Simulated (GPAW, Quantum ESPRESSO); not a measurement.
# Near-edge structure at the O K edge of RbHO (P2_1/m), part 2 of 5

Aim: the O K edge of RbHO (P2_1/m) by two routes, a Lanczos recursion (XSpectra) and a sum over empty bands (GPAW), to see which features are robust.

Quantum ESPRESSO 7.5 and GPAW 26.7.0; core-hole supercells, plane-wave PAW LDA.

So far. Step 2 (The field without a hole (Quantum ESPRESSO)): The mesh shows a gap of 3.00 eV, so the hole is first treated in a charged cell, without the excited electron. Step 3 (Spectrum without a core hole, O atom 3 (Quantum …): Main maxima below 24 eV (height): 3.3 eV (1.61), 6.7 eV (1.60), 8.1 eV (1.38), 12.4 eV (0.85), 15.9 eV (1.37) and 22.8 eV (0.80). A K edge sees empty p states on the absorber.

**6. The atom with a core hole (Quantum ESPRESSO)**

Level of this step: all-electron atom with a core hole and its PAW potential, LDA, scalar-relativistic (Quantum ESPRESSO).

The frozen core must hold the hole, so the absorber gets a data set of its own.

O.lda-n-kjpaw-1sch.ld1.in reads:

```
&input
   title='O', zed=8., rel=1, iswitch=3, dft='PZ',
   config='1s1 2s2 2p5'
/
&inputp
   file_pseudopw='O.lda-n-kjpaw-1sch.UPF', author='',
   lpaw=.true.,
   pseudotype=3,
   lloc=-1,
   rcloc=1.1,
   which_augfun='PSQ',
   rmatch_augfun_nc=.true.,
   nlcc=.true.,
   new_core_ps=.true.,
   rcore=0.7,
   tm=.true.,
   zval=7,
   lgipaw_reconstruction=.true., use_paw_as_gipaw=.true.
/
4
2S  1  0  2.00  0.00  1.00  1.30  0.0
2S  1  0  0.00  1.00  1.00  1.30  0.0
2P  2  1  5.00  0.00  0.90  1.35  0.0
2P  2  1  0.00  0.05  0.90  1.35  0.0
```

Launch:

```
$ ld1.x < O.lda-n-kjpaw-1sch.ld1.in > O.lda-n-kjpaw-1sch.ld1.out
```

The program printed:

```text
     [... banner and references ...]
PAW data will be used for GIPAW calculation
     --------------------------- All-electron run ----------------------------

     O
     scalar relativistic calculation

     atomic number is  8.00
     dft =PZ   lsd =0 sic =0 latt =0  beta=0.20 tr2=1.0E-14
     Exchange-correlation= PZ
                           (   1   1   0   0   0   0   0)
     mesh =1095 r(mesh) =  99.04343 a.u. xmin = -7.00 dx = 0.01250
     1 Ry =  13.60569312 eV, c = 137.03599908

     n l     nl                  e(Ry)          e(Ha)          e(eV)
     1 0     1S 1( 1.00)       -41.9355       -20.9678      -570.5619
     2 0     2S 1( 2.00)        -1.9275        -0.9637       -26.2246
     2 1     2P 1( 5.00)        -0.8665        -0.4332       -11.7888

     final scf error:  4.0E-15 reached in  24 iterations

     Etot =    -110.050736 Ry,     -55.025368 Ha,   -1497.316544 eV

     Ekin =     109.503055 Ry,      54.751527 Ha,    1489.864957 eV
     Encl =    -270.735536 Ry,    -135.367768 Ha,   -3683.544616 eV
     Eh   =      63.959833 Ry,      31.979916 Ha,     870.217855 eV
     Exc  =     -12.778088 Ry,      -6.389044 Ha,    -173.854739 eV

     normalization and overlap integrals

     s(1S/1S) =  1.000000  <r> =   0.1934  <r2> =    0.0503  r(max) =   0.1266
     s(1S/2S) = -0.000240
     s(2S/2S) =  1.000000  <r> =   1.0741  <r2> =    1.4086  r(max) =   0.8151
     s(2P/2P) =  1.000000  <r> =   1.0981  <r2> =    1.6070  r(max) =   0.7104

     ------------------------ End of All-electron run ------------------------

     --------------------- Generating PAW atomic setup --------------------

      Generating local potential from pseudized AE potential:
      Matching radius rcloc =   1.1000

[...]
(   1   1   0   0   0   0   0)
     mesh =1095 r(mesh) =  99.04343 a.u. xmin = -7.00 dx = 0.01250
     1 Ry =  13.60569312 eV, c = 137.03599908

     n l     nl                  e(Ry)          e(Ha)          e(eV)
[...]
final scf error:  4.0E-15 reached in  24 iterations

     Etot =    -110.050736 Ry,     -55.025368 Ha,   -1497.316544 eV

     Ekin =     109.503055 Ry,      54.751527 Ha,    1489.864957 eV
     Encl =    -270.735536 Ry,    -135.367768 Ha,   -3683.544616 eV
     Eh   =      63.959833 Ry,      31.979916 Ha,     870.217855 eV
     Exc  =     -12.778088 Ry,      -6.389044 Ha,    -173.854739 eV

     normalization and overlap integrals

     s(1S/1S) =  1.000000  <r> =   0.1934  <r2> =    0.0503  r(max) =   0.1266
     s(1S/2S) = -0.000240
     s(2S/2S) =  1.000000  <r> =   1.0741  <r2> =    1.4086  r(max) =   0.8151
     s(2P/2P) =  1.000000  <r> =   1.0981  <r2> =    1.6070  r(max) =   0.7104

     ------------------------ End of All-electron run ------------------------

     ---------------------- Testing the pseudopotential ----------------------

     O
     scalar relativistic calculation

     atomic number is  8.00   valence charge is  7.00
     dft = SLA  PZ   NOGX NOGC   lsd =0 sic =0 latt =0  beta=0.20 tr2=1.0E-14
     mesh =1095 r(mesh) =  99.04343 xmin = -7.00 dx = 0.01250

     n l     nl             e AE (Ry)        e PS (Ry)    De AE-PS (Ry)
     1 0     2S   1( 2.00)       -1.92747       -1.92748        0.00000
     2 1     2P   1( 5.00)       -0.86646       -0.86647        0.00001

     eps = 5.7E-18  iter =  4

     Etot =    -110.050736 Ry,     -55.025368 Ha,   -1497.316544 eV
     Etotps =   -50.907907 Ry,     -25.453954 Ha,    -692.637362 eV

     Ekin =      48.297585 Ry,      24.148792 Ha,     657.122117 eV
     Encl =    -128.150435 Ry,     -64.075217 Ha,   -1743.575486 eV
     Ehrt =      41.723026 Ry,      20.861513 Ha,     567.670689 eV
     Ecxc =     -12.778083 Ry,      -6.389042 Ha,    -173.854681 eV
     (Ecc =      -0.066544 Ry,      -0.033272 Ha,      -0.905381 eV)

     ---------------------- End of pseudopotential test ----------------------
```

Wall time 0.69 s (1 MPI rank of Arm Neoverse V2, shared host); peak memory 0.12 GiB.

Removing the core electron and adding it to the valence shell costs the free atom 530.6 eV.

**7. Supercell with FCH, O atom 3 (Quantum ESPRESSO)**

The holes are 5.9 Å apart. The excited electron is left out and a uniform background balances the charge.

scf.in reads:

```
&control
   calculation='scf', prefix='x', pseudo_dir='../pp', outdir='tmp', tprnfor=.true.
/
&system
   ibrav=0, nat=12, ntyp=4, nbnd=36
   ecutwfc=50, ecutrho=360
   occupations='fixed'
   tot_charge=1
/
&electrons
   conv_thr=1.2e-07, electron_maxstep=120
   mixing_beta=0.5
/
ATOMIC_SPECIES
Rb 1.0 Rb.lda-spn-kjpaw.UPF
O0 1.0 O.lda-n-kjpaw-1sch.UPF
O 1.0 O.lda-n-kjpaw.UPF
H 1.0 H.lda-n-kjpaw.UPF
CELL_PARAMETERS angstrom
  -4.17235912 4.15620205 0.00000000
  -4.17235912 -4.15620205 0.00000000
  2.71667724 0.00000000 5.77172594
ATOMIC_POSITIONS crystal
Rb   0.31752772 0.56752772 0.71171869
Rb   0.81752773 0.06752772 0.71171869
Rb   0.18247227 0.93247227 0.28828131
Rb   0.68247227 0.43247228 0.28828131
O0   0.15457447 0.40457447 0.23010741
O    0.65457447 0.90457447 0.23010741
O    0.34542553 0.09542553 0.76989259
O    0.84542553 0.59542553 0.76989259
H    0.15274961 0.40274961 0.07765031
H    0.65274961 0.90274961 0.07765031
H    0.34725039 0.09725040 0.92234969
H    0.84725039 0.59725039 0.92234969
K_POINTS automatic
3 3 3 0 0 0
```

Launch:

```
$ OMP_NUM_THREADS=1 mpirun --oversubscribe --bind-to none -np 4 pw.x -nk 4 -in scf.in > scf.out
```

The program printed:

```text
     [... banner and references ...]
[banner, memory and clock lines left out]
using ibrav=0 with symmetry is DISCOURAGED, use correct ibrav instead

     G-vector sticks info

     bravais-lattice index     =            0
     lattice parameter (alat)  =      11.1290  a.u.
     unit-cell volume          =    1350.8609 (a.u.)^3
     number of atoms/cell      =           12
     number of atomic types    =            4
     number of electrons       =        64.00
     number of Kohn-Sham states=           36
     kinetic-energy cutoff     =      50.0000  Ry
     charge density cutoff     =     360.0000  Ry
     scf convergence threshold =      1.2E-07
     mixing beta               =       0.5000
     number of iterations used =            8  plain     mixing
     Exchange-correlation= SLA  PZ   NOGX NOGC
                           (   1   1   0   0   0   0   0)

     celldm(1)=  11.128962  celldm(2)=   0.000000  celldm(3)=   0.000000
     celldm(4)=   0.000000  celldm(5)=   0.000000  celldm(6)=   0.000000

     crystal axes: (cart. coord. in units of alat)
               a(1) = (  -0.708477   0.705734   0.000000 )
               a(2) = (  -0.708477  -0.705734   0.000000 )
               a(3) = (   0.461299   0.000000   0.980054 )

     reciprocal axes: (cart. coord. in units 2 pi/alat)
               b(1) = ( -0.705739  0.708483  0.332182 )
               b(2) = ( -0.705739 -0.708483  0.332182 )
               b(3) = (  0.000000  0.000000  1.020352 )

     PseudoPot. #1 for Rb:     Pseudo is Projector augmented-wave + core cor, Zval =  9.0

     ../pp/O.lda-n-kjpaw-1sch.UPF
     Pseudo is Projector augmented-wave + core cor, Zval =  7.0
     Shape of augmentation charge: PSQ
[...]
Davidson diagonalization with overlap
     ethr =  1.01E-08,  avg # of iterations =  4.0

     total energy              =   -1109.75592010 Ry
     estimated scf accuracy    <       0.00000064 Ry

     iteration # 12     ecut=    50.00 Ry     beta= 0.50
     Davidson diagonalization with overlap
     ethr =  1.00E-09,  avg # of iterations =  4.0

     End of self-consistent calculation

          k = 0.0000 0.0000 0.0000 (  8091 PWs)   bands (ev):

   -21.8324 -21.7627 -21.3916 -21.0961 -19.8227 -13.1456 -13.1203 -12.9188
    -7.1790  -6.4306  -6.4277  -6.0231  -5.9309  -5.8596  -5.8552  -5.5732
    -5.5280  -5.3963  -5.2170  -5.1730  -5.1436  -3.2701  -3.2448  -0.5832
    -0.5010  -0.2552   3.0279   3.0330   3.1452   3.1467   3.2925   3.3511
     5.6969   8.0689   8.6774   9.1855

     [... bands of 9 further k-points ...]

     highest occupied, lowest unoccupied level (ev):     3.3954    5.6969

!    total energy              =   -1109.75592026 Ry
     total all-electron energy =    -24386.229828 Ry
     estimated scf accuracy    <          9.1E-09 Ry

     The total energy is the sum of the following terms:
     one-electron contribution =    -109.41441124 Ry
     hartree contribution      =      85.53471056 Ry
     xc contribution           =    -110.72509300 Ry
     ewald contribution        =    -245.31158693 Ry
     one-center paw contrib.   =    -729.83953965 Ry

     convergence has been achieved in  12 iterations

     Forces acting on atoms (cartesian axes, Ry/au):

     atom    1 type  1   force =    -0.00508994    0.00000000    0.01208222
     atom    2 type  1   force =     0.00800225    0.00000000   -0.01405065
     atom    3 type  1   force =    -0.00120499   -0.00097204    0.00855028
[...]
atom   11 type  4   force =     0.01341154    0.01393539    0.02056901
     atom   12 type  4   force =     0.01341154   -0.01393539    0.02056901

     Total force =     0.078137     Total SCF correction =     0.000215

     XML data file, charge density, pseudopotentials, collected wavefunctions
```

It took 27 s on 4 MPI ranks; peak memory 0.29 GiB.

Energy with the hole: -331791.559 eV, cores included.

(Continued in part 3 of 5.)

[Banner, clock and machine lines of the logs are left out without a mark of their own.]

[Logs are printed without paths, hosts, clocks, repeated set-up lines and the standing remarks that a program may print on its own settings, such as how far it seeks lower states.]

[Hosts, paths, dates, database ids (printed as entryN), source tags and the programs' standing remarks are cut or masked in the printed files.]

[Lists of maxima count a maximum above −3 eV only where it reaches 4 % of the highest in the window and stands out from its surroundings by 2 % of it (1.5 % where it reaches 55 %); shoulders and weaker maxima are passed over, and of the rest the first, up to two pre-edge ones and the few strongest are named.]
